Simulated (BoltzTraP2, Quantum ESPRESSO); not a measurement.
# InP: deformation potentials from strained cells

Wanted: volume and shear deformation potentials of InP, with elastic constants from the same runs.

Program: Quantum ESPRESSO 7.5. Level of theory: DFT PBEsol, scalar-relativistic, plane waves, PseudoDojo norm-conserving pseudopotentials. Results are calculated unless marked as measured.

The database entry behind the starting cell differs from later determinations by our own check (0.1 to 0.3 % short, probably kX units), so it need not match the best structure at ambient conditions.

## Step 1: Starting point

The structure is cubic, space group F-43m (No. 216). Conventional cell: a = 5.861 Å, b = 5.861 Å, c = 5.861 Å, α = 90.00°, β = 90.00°, γ = 90.00°. Nearest to In lie 4 P at 2.54 Å. Nearest to P lie 4 In at 2.54 Å. Farther neighbours are not listed.

## Step 2: Ground state

The self-consistent density of the unstrained cell, on which its band runs build.

File scf.in:

```
&CONTROL
  calculation = 'scf'
  prefix      = 'x'
  outdir      = './tmp'
  pseudo_dir  = './pseudo'
  tprnfor     = .true.
  tstress     = .true.
/
&SYSTEM
  ibrav       = 0
  nat         = 2
  ntyp        = 2
  ecutwfc     = 70.0
  occupations = 'fixed'
  nbnd        = 11
/
&ELECTRONS
  conv_thr         = 1.0d-12
  mixing_beta      = 0.7
  electron_maxstep = 100
/
ATOMIC_SPECIES
 In    114.8180  In.upf
 P      30.9738  P.upf
CELL_PARAMETERS angstrom
     0.000000000    2.930500000    2.930500000
     2.930500000    0.000000000    2.930500000
     2.930500000    2.930500000    0.000000000
ATOMIC_POSITIONS crystal
 In     0.000000000   0.000000000   0.000000000
 P      0.750000000   0.750000000   0.750000000
K_POINTS automatic
 8 8 8 0 0 0
```

Run with:

```sh
$ OMP_NUM_THREADS=1 mpirun -n 8 pw.x -nk 8 -in scf.in > scf.out
```

Output:

```text
Program PWSCF v.7.5

     This program is part of the open-source Quantum ESPRESSO suite
     for quantum simulation of materials; please cite
         "P. Giannozzi et al., J. Phys.:Condens. Matter 21 395502 (2009);
         "P. Giannozzi et al., J. Phys.:Condens. Matter 29 465901 (2017);
         "P. Giannozzi et al., J. Chem. Phys. 152 154105 (2020);
     in publications or presentations arising from this work. More details at

     Message from routine setup:
[...]
Total force =     0.000000     Total SCF correction =     0.000000

     Computing stress (Cartesian axis) and pressure

          total   stress  (Ry/bohr**3)                   (kbar)     P=        6.97
   0.00004740  -0.00000000   0.00000000            6.97       -0.00        0.00
  -0.00000000   0.00004740   0.00000000           -0.00        6.97        0.00
   0.00000000   0.00000000   0.00004740            0.00        0.00        6.97

     Writing all to output data dir ./tmp/x.save/ :
     XML data file, charge density, pseudopotentials, collected wavefunctions

   JOB DONE.
[key lines of the parts left out:]
!    total energy              =    -146.46772347 Ry
convergence has been achieved in  11 iterations
```

Wall time 4.5 s (8 MPI ranks of Arm Neoverse V2, shared host); peak memory 0.08 GiB; 36 s of CPU time.

This step gave:

| Property | Result |
| --- | --- |
| free energy | -1992.7949 eV |
| energy per atom | -996.3974 eV |
| volume per atom | 25.17 Å³ |
| pressure | 0.697 GPa |
| gap on the ground-state mesh | 0.6134 eV |

At this level the gap is 0.61 eV on the k-mesh of the self-consistent run, which can miss the band edges.

## Step 3: Curvature at the band edges

Central differences along 13 directions give the curvature at each extremum. Two step lengths are used, which the caption names.

File bands.in:

```
&CONTROL
  verbosity = 'high'
  calculation = 'bands'
  prefix      = 'x'
  outdir      = './tmp'
  pseudo_dir  = './pseudo'
/
&SYSTEM
  nbnd = 17
  ibrav       = 0
  nat         = 2
  ntyp        = 2
  ecutwfc     = 70.0
  occupations = 'fixed'
/
&ELECTRONS
  diago_full_acc = .true.
  diago_thr_init = 1.0d-9
  conv_thr         = 1.0d-12
  mixing_beta      = 0.7
  electron_maxstep = 100
/
ATOMIC_SPECIES
 In    114.8180  In.upf
 P      30.9738  P.upf
CELL_PARAMETERS angstrom
     0.000000000    2.930500000    2.930500000
     2.930500000    0.000000000    2.930500000
     2.930500000    2.930500000    0.000000000
ATOMIC_POSITIONS crystal
 In     0.000000000   0.000000000   0.000000000
 P      0.750000000   0.750000000   0.750000000
K_POINTS crystal
 159
   0.000000000  0.000000000  0.000000000 1
   0.000000000  0.003731228  0.003731228 1
   0.003731228  0.000000000  0.003731228 1
   0.003731228  0.003731228  0.000000000 1
   0.002638377  0.002638377  0.005276754 1
  -0.002638377  0.002638377  0.000000000 1
   0.002638377  0.005276754  0.002638377 1
  -0.002638377  0.000000000  0.002638377 1
      [... 151 more points cut here ...]
```

Run with:

```sh
$ OMP_NUM_THREADS=1 mpirun -n 8 pw.x -nk 8 -in bands.in > bands.out
```

Output:

```text
[banner, memory and clock lines left out]
Program PWSCF v.7.5

     Atomic positions and unit cell read from directory:
     ./tmp/x.save/

     Message from routine setup:
     using ibrav=0 with symmetry is DISCOURAGED, use correct ibrav instead

     G-vector sticks info

     bravais-lattice index     =            0
     lattice parameter (alat)  =       7.8317  a.u.
     unit-cell volume          =     339.6658 (a.u.)^3
     number of atoms/cell      =            2
     number of atomic types    =            2
     number of electrons       =        18.00
[...]
k = 0.0053-0.0000 0.0000 (  3383 PWs)   bands (ev):

    -7.1709  -7.1708  -7.1708  -7.0181  -7.0181  -4.5054   7.0358   7.0403
[...]
18.1270

          k =-0.0000 0.0053 0.0000 (  3383 PWs)   bands (ev):

[...]
18.1270

          k = 0.0000-0.0000 0.0053 (  3383 PWs)   bands (ev):

[...]
18.1270

     [... levels at further points cut ...]
          k = 0.0114-0.0114-0.0114 (  3383 PWs)   bands (ev):

    -7.1712  -7.1707  -7.1707  -7.0181  -7.0181  -4.5025   6.9678   7.0373
     7.0373   7.7180  11.0561  11.0618  11.0618  15.4216  16.4021  16.4021
    18.1078

     XML data file, pseudopotentials, collected wavefunctions
```

The job ended after 21 s (8 MPI ranks; peak memory 0.08 GiB; 2.7 min of CPU time).

This step gave:

```
gap                             : 0.6134 eV
least direct gap at the extrema : 0.6134 eV
```

Principal masses from central differences at 0.008 and 0.03 1/Å; none where several bands meet, where no mass tensor could be fitted or where the gap at the point is too small for a parabola; 0.04 and 0.08 1/Å away from Γ, where the plane-wave count jumps with k. Band extrema:

| band | point | k1 | k2 | k3 | valleys in the zone | degeneracy | E - E_VBM (eV) | direct gap there (eV) | m1 (m_e) | m2 (m_e) | m3 (m_e) | DOS mass of one valley (m_e) | conductivity mass (m_e) | non-parabolicity (1/eV) |
| --- | --- | --- | --- | --- | --- | --- | --- | --- | --- | --- | --- | --- | --- | --- |
| conduction | Γ | 0 | 0 | 0 | 1 | 1 | 0.6134 | 0.6134 | 0.0484 | 0.0484 | 0.0484 | 0.0484 | 0.0484 | 1.7 |
| conduction | L | 0 | 0 | 0.5 | 4 | 1 | 1.399 | 2.382 | 0.138 | 0.138 | 1.99 | 0.336 | 0.2 | - |
| valence | Γ | 0 | 0 | 0 | 1 | 3 | 0 | 0.6134 | - | - | - | - | - | - |

The refined gap is 0.613 eV, within a few meV of the value on the ground-state mesh. The valence top is threefold here, which spin–orbit coupling would split.

## Step 4: Ground state of the strained cell: uniform, +1 %

Uniform scaling of the cell gives the volume potentials and the stiffness against it.

The cell differs from the one that the last finished run ended in (a 4.144 → 4.186 Å, b 4.144 → 4.186 Å, c 4.144 → 4.186 Å).

scf.in, as its differences from that of step 2:

```diff
@@ -17,3 +17,3 @@
 &ELECTRONS
-  conv_thr         = 1.0d-12
+  conv_thr         = 1.0d-10
   mixing_beta      = 0.7
@@ -25,5 +25,5 @@
 CELL_PARAMETERS angstrom
-     0.000000000    2.930500000    2.930500000
-     2.930500000    0.000000000    2.930500000
-     2.930500000    2.930500000    0.000000000
+     0.000000000    2.959805000    2.959805000
+     2.959805000    0.000000000    2.959805000
+     2.959805000    2.959805000    0.000000000
 ATOMIC_POSITIONS crystal
@@ -32,2 +32,2 @@
 K_POINTS automatic
- 8 8 8 0 0 0
+ 6 6 6 0 0 0
```

Run with:

```sh
$ OMP_NUM_THREADS=1 mpirun -n 8 pw.x -nk 8 -in scf.in > scf.out
```

Output:

```text
[banner, memory and clock lines left out]
Program PWSCF v.7.5

     Message from routine setup:
     using ibrav=0 with symmetry is DISCOURAGED, use correct ibrav instead

     G-vector sticks info

     bravais-lattice index     =            0
     lattice parameter (alat)  =       7.9100  a.u.
     unit-cell volume          =     349.9580 (a.u.)^3
     number of atoms/cell      =            2
     number of atomic types    =            2
     number of electrons       =        18.00
[...]
atom    2 type  2   force =     0.00000000    0.00000000    0.00000000

     Total force =     0.000000     Total SCF correction =     0.000000

     Computing stress (Cartesian axis) and pressure

          total   stress  (Ry/bohr**3)                   (kbar)     P=      -12.55
  -0.00008531  -0.00000000   0.00000000          -12.55       -0.00        0.00
  -0.00000000  -0.00008531  -0.00000000           -0.00      -12.55       -0.00
   0.00000000  -0.00000000  -0.00008531            0.00       -0.00      -12.55

     XML data file, charge density, pseudopotentials, collected wavefunctions
[key lines of the parts left out:]
!    total energy              =    -146.46664768 Ry
convergence has been achieved in  10 iterations
```

The job ended after 2.8 s (8 MPI ranks; peak memory 0.25 GiB).

The run ends at a pressure of -1.26 GPa.

## Step 5: Strained cell: uniform, +1 %

The levels at the band extrema in this cell.

File bands.in:

```
&CONTROL
  verbosity = 'high'
  calculation = 'bands'
  prefix      = 'x'
  outdir      = './tmp'
  pseudo_dir  = './pseudo'
/
&SYSTEM
  nbnd = 17
  ibrav       = 0
  nat         = 2
  ntyp        = 2
  ecutwfc     = 70.0
  occupations = 'fixed'
/
&ELECTRONS
  diago_full_acc = .true.
  diago_thr_init = 1.0d-9
  conv_thr         = 1.0d-10
  mixing_beta      = 0.7
  electron_maxstep = 100
/
ATOMIC_SPECIES
 In    114.8180  In.upf
 P      30.9738  P.upf
CELL_PARAMETERS angstrom
     0.000000000    2.959805000    2.959805000
     2.959805000    0.000000000    2.959805000
     2.959805000    2.959805000    0.000000000
ATOMIC_POSITIONS crystal
 In     0.000000000   0.000000000   0.000000000
 P      0.750000000   0.750000000   0.750000000
K_POINTS crystal
 2
   0.000000000  0.000000000  0.000000000 1
   0.000000000  0.000000000  0.000000000 1
```

Run with:

```sh
$ OMP_NUM_THREADS=1 mpirun -n 8 pw.x -nk 8 -in bands.in > bands.out
```

Output:

```text
[banner, memory and clock lines left out]
Program PWSCF v.7.5

     Atomic positions and unit cell read from directory:
     ./tmp/x.save/

     Message from routine setup:
     using ibrav=0 with symmetry is DISCOURAGED, use correct ibrav instead

     Message from routine divide_et_impera:
     suboptimal parallelization: some nodes have no k-points

     G-vector sticks info

     bravais-lattice index     =            0
     lattice parameter (alat)  =       7.9100  a.u.
     unit-cell volume          =     349.9580 (a.u.)^3
     number of atoms/cell      =            2
[...]
Davidson diagonalization with overlap

     Computing kpt #:     1  of     1 on this pool

     ethr =  1.00E-09,  avg # of iterations = 29.0

     End of band structure calculation

          k = 0.0000 0.0000 0.0000 (  3479 PWs)   bands (ev):

    -7.4860  -7.4860  -7.4860  -7.3480  -7.3480  -4.6754   6.6705   6.6705
     6.6705   7.1200  10.6805  10.6805  10.6805  14.8915  16.0009  16.0009
    17.6802

          k = 0.0000 0.0000 0.0000 (  3479 PWs)   bands (ev):

    -7.4860  -7.4860  -7.4860  -7.3480  -7.3480  -4.6754   6.6705   6.6705
     6.6705   7.1200  10.6805  10.6805  10.6805  14.8915  16.0009  16.0009
    17.6802

     XML data file, pseudopotentials, collected wavefunctions
```

The job ended after 1.4 s (8 MPI ranks; peak memory 0.25 GiB; 10 s of CPU time).

From the highest filled level of the list; bands 1 to 9 are filled. Levels at the listed points:

| k1 | k2 | k3 | band 7 (eV) | band 8 (eV) | band 9 (eV) | band 10 (eV) | band 11 (eV) | band 12 (eV) |
| --- | --- | --- | --- | --- | --- | --- | --- | --- |
| 0 | 0 | 0 | 0 | 0 | 0 | 0.4495 | 4.01 | 4.01 |
| 0 | 0 | 0 | 0 | 0 | 0 | 0.4495 | 4.01 | 4.01 |

## Step 6: Ground state of the strained cell: uniform, -1 %

The same strain reversed: the difference of the two runs gives the linear term.

The cell differs from the one that the last finished run ended in (a 4.186 → 4.103 Å, b 4.186 → 4.103 Å, c 4.186 → 4.103 Å).

scf.in, as its differences from that of step 4:

```diff
@@ -25,5 +25,5 @@
 CELL_PARAMETERS angstrom
-     0.000000000    2.959805000    2.959805000
-     2.959805000    0.000000000    2.959805000
-     2.959805000    2.959805000    0.000000000
+     0.000000000    2.901195000    2.901195000
+     2.901195000    0.000000000    2.901195000
+     2.901195000    2.901195000    0.000000000
 ATOMIC_POSITIONS crystal
```

Run with:

```sh
$ OMP_NUM_THREADS=1 mpirun -n 8 pw.x -nk 8 -in scf.in > scf.out
```

Output:

```text
[banner, memory and clock lines left out]
Program PWSCF v.7.5

     Message from routine setup:
     using ibrav=0 with symmetry is DISCOURAGED, use correct ibrav instead

     G-vector sticks info

     bravais-lattice index     =            0
     lattice parameter (alat)  =       7.7534  a.u.
     unit-cell volume          =     329.5774 (a.u.)^3
     number of atoms/cell      =            2
     number of atomic types    =            2
     number of electrons       =        18.00
[...]
atom    2 type  2   force =     0.00000000    0.00000000    0.00000000

     Total force =     0.000000     Total SCF correction =     0.000000

     Computing stress (Cartesian axis) and pressure

          total   stress  (Ry/bohr**3)                   (kbar)     P=       29.58
   0.00020106  -0.00000000   0.00000000           29.58       -0.00        0.00
  -0.00000000   0.00020106  -0.00000000           -0.00       29.58       -0.00
   0.00000000  -0.00000000   0.00020106            0.00       -0.00       29.58

     XML data file, charge density, pseudopotentials, collected wavefunctions
[key lines of the parts left out:]
!    total energy              =    -146.46562033 Ry
convergence has been achieved in   9 iterations
```

Run time: 2.6 s. Hardware: 8 MPI ranks; peak memory 0.25 GiB.

The run ends at a pressure of 2.96 GPa.

## Step 7: Strained cell: uniform, -1 %

bands.in, as its differences from that of step 5:

```diff
@@ -26,5 +26,5 @@
 CELL_PARAMETERS angstrom
-     0.000000000    2.959805000    2.959805000
-     2.959805000    0.000000000    2.959805000
-     2.959805000    2.959805000    0.000000000
+     0.000000000    2.901195000    2.901195000
+     2.901195000    0.000000000    2.901195000
+     2.901195000    2.901195000    0.000000000
 ATOMIC_POSITIONS crystal
```

Run with:

```sh
$ OMP_NUM_THREADS=1 mpirun -n 8 pw.x -nk 8 -in bands.in > bands.out
```

Output:

```text
[banner, memory and clock lines left out]
Program PWSCF v.7.5

     Atomic positions and unit cell read from directory:
     ./tmp/x.save/

     Message from routine setup:
     using ibrav=0 with symmetry is DISCOURAGED, use correct ibrav instead

     Message from routine divide_et_impera:
     suboptimal parallelization: some nodes have no k-points

     G-vector sticks info

     bravais-lattice index     =            0
     lattice parameter (alat)  =       7.7534  a.u.
     unit-cell volume          =     329.5774 (a.u.)^3
     number of atoms/cell      =            2
[...]
Davidson diagonalization with overlap

     Computing kpt #:     1  of     1 on this pool

     ethr =  1.00E-09,  avg # of iterations = 33.0

     End of band structure calculation

          k = 0.0000 0.0000 0.0000 (  3287 PWs)   bands (ev):

    -6.8491  -6.8491  -6.8491  -6.6810  -6.6810  -4.3183   7.4416   7.4416
     7.4416   8.2151  11.4495  11.4495  11.4495  15.9437  16.8674  16.8674
    18.5914

          k = 0.0000 0.0000 0.0000 (  3287 PWs)   bands (ev):

    -6.8491  -6.8491  -6.8491  -6.6810  -6.6810  -4.3183   7.4416   7.4416
     7.4416   8.2151  11.4495  11.4495  11.4495  15.9437  16.8674  16.8674
    18.5914

     XML data file, pseudopotentials, collected wavefunctions
```

Run time: 1.4 s. Hardware: 8 MPI ranks; peak memory 0.25 GiB; 10 s of CPU time.

From the highest filled level of the list; bands 1 to 9 are filled. Levels at the listed points:

| k1 | k2 | k3 | band 7 (eV) | band 8 (eV) | band 9 (eV) | band 10 (eV) | band 11 (eV) | band 12 (eV) |
| --- | --- | --- | --- | --- | --- | --- | --- | --- |
| 0 | 0 | 0 | 0 | 0 | 0 | 0.7735 | 4.008 | 4.008 |
| 0 | 0 | 0 | 0 | 0 | 0 | 0.7735 | 4.008 | 4.008 |

## Step 8: Ground state of the strained cell: along z, +1 %

A stretch along z lowers the symmetry: it can split degenerate edges and shift valleys on the z axis against those on x and y.

The cell differs from the one that the last finished run ended in (a 4.103 → 4.165 Å, b 4.103 → 4.165 Å, c 4.103 → 4.144 Å, γ 60.0 → 59.7°).

scf.in, as its differences from that of step 6:

```diff
@@ -25,5 +25,5 @@
 CELL_PARAMETERS angstrom
-     0.000000000    2.901195000    2.901195000
-     2.901195000    0.000000000    2.901195000
-     2.901195000    2.901195000    0.000000000
+     0.000000000    2.930500000    2.959805000
+     2.930500000    0.000000000    2.959805000
+     2.930500000    2.930500000    0.000000000
 ATOMIC_POSITIONS crystal
```

Run with:

```sh
$ OMP_NUM_THREADS=1 mpirun -n 8 pw.x -nk 8 -in scf.in > scf.out
```

Output:

```text
[banner, memory and clock lines left out]
Program PWSCF v.7.5

     Message from routine setup:
     using ibrav=0 with symmetry is DISCOURAGED, use correct ibrav instead

     G-vector sticks info

     bravais-lattice index     =            0
     lattice parameter (alat)  =       7.8709  a.u.
     unit-cell volume          =     343.0624 (a.u.)^3
     number of atoms/cell      =            2
     number of atomic types    =            2
     number of electrons       =        18.00
[...]
atom    2 type  2   force =     0.00000000   -0.00000000   -0.00000000

     Total force =     0.000000     Total SCF correction =     0.000000

     Computing stress (Cartesian axis) and pressure

          total   stress  (Ry/bohr**3)                   (kbar)     P=        0.14
   0.00001064  -0.00000000  -0.00000000            1.56       -0.00       -0.00
   0.00000000   0.00001064  -0.00000000            0.00        1.56       -0.00
  -0.00000000   0.00000000  -0.00001847           -0.00        0.00       -2.72

     XML data file, charge density, pseudopotentials, collected wavefunctions
[key lines of the parts left out:]
!    total energy              =    -146.46690790 Ry
convergence has been achieved in  10 iterations
```

It took 4.3 s on 8 MPI ranks; peak memory 0.25 GiB; 33 s of CPU time.

The run ends at a pressure of 0.01 GPa.

## Step 9: Strained cell: along z, +1 %

bands.in, as its differences from that of step 7:

```diff
@@ -26,5 +26,5 @@
 CELL_PARAMETERS angstrom
-     0.000000000    2.901195000    2.901195000
-     2.901195000    0.000000000    2.901195000
-     2.901195000    2.901195000    0.000000000
+     0.000000000    2.930500000    2.959805000
+     2.930500000    0.000000000    2.959805000
+     2.930500000    2.930500000    0.000000000
 ATOMIC_POSITIONS crystal
```

Run with:

```sh
$ OMP_NUM_THREADS=1 mpirun -n 8 pw.x -nk 8 -in bands.in > bands.out
```

Output:

```text
[banner, memory and clock lines left out]
Program PWSCF v.7.5

     Atomic positions and unit cell read from directory:
     ./tmp/x.save/

     Message from routine setup:
     using ibrav=0 with symmetry is DISCOURAGED, use correct ibrav instead

     Message from routine divide_et_impera:
     suboptimal parallelization: some nodes have no k-points

     G-vector sticks info

     bravais-lattice index     =            0
     lattice parameter (alat)  =       7.8709  a.u.
     unit-cell volume          =     343.0624 (a.u.)^3
     number of atoms/cell      =            2
[...]
Davidson diagonalization with overlap

     Computing kpt #:     1  of     1 on this pool

     ethr =  1.00E-09,  avg # of iterations = 53.0

     End of band structure calculation

          k = 0.0000 0.0000 0.0000 (  3415 PWs)   bands (ev):

    -7.2790  -7.2762  -7.2762  -7.1303  -7.1292  -4.5586   6.8884   6.9362
     6.9362   7.4770  10.9267  10.9267  10.9420  15.2322  16.2051  16.3597
    17.8346

          k = 0.0000 0.0000 0.0000 (  3415 PWs)   bands (ev):

    -7.2790  -7.2762  -7.2762  -7.1303  -7.1292  -4.5586   6.8884   6.9362
     6.9362   7.4770  10.9267  10.9267  10.9420  15.2322  16.2051  16.3597
    17.8346

     XML data file, pseudopotentials, collected wavefunctions
```

Elapsed: 1.5 s, on 8 MPI ranks; peak memory 0.25 GiB.

From the highest filled level of the list; bands 1 to 9 are filled. Levels at the listed points:

| k1 | k2 | k3 | band 7 (eV) | band 8 (eV) | band 9 (eV) | band 10 (eV) | band 11 (eV) | band 12 (eV) |
| --- | --- | --- | --- | --- | --- | --- | --- | --- |
| 0 | 0 | 0 | -0.0478 | 0 | 0 | 0.5408 | 3.99 | 3.99 |
| 0 | 0 | 0 | -0.0478 | 0 | 0 | 0.5408 | 3.99 | 3.99 |

(Part 1 of 2 ends here.)

[Launcher and loader lines and one remark on files are left out of these logs.]

[Logs are printed without paths, hosts, clocks, repeated set-up lines and the standing remarks that a program may print on its own settings, such as how far it seeks lower states.]

[Hosts, paths, dates, database ids (printed as entryN), source tags and the programs' standing remarks are cut or masked in the printed files.]
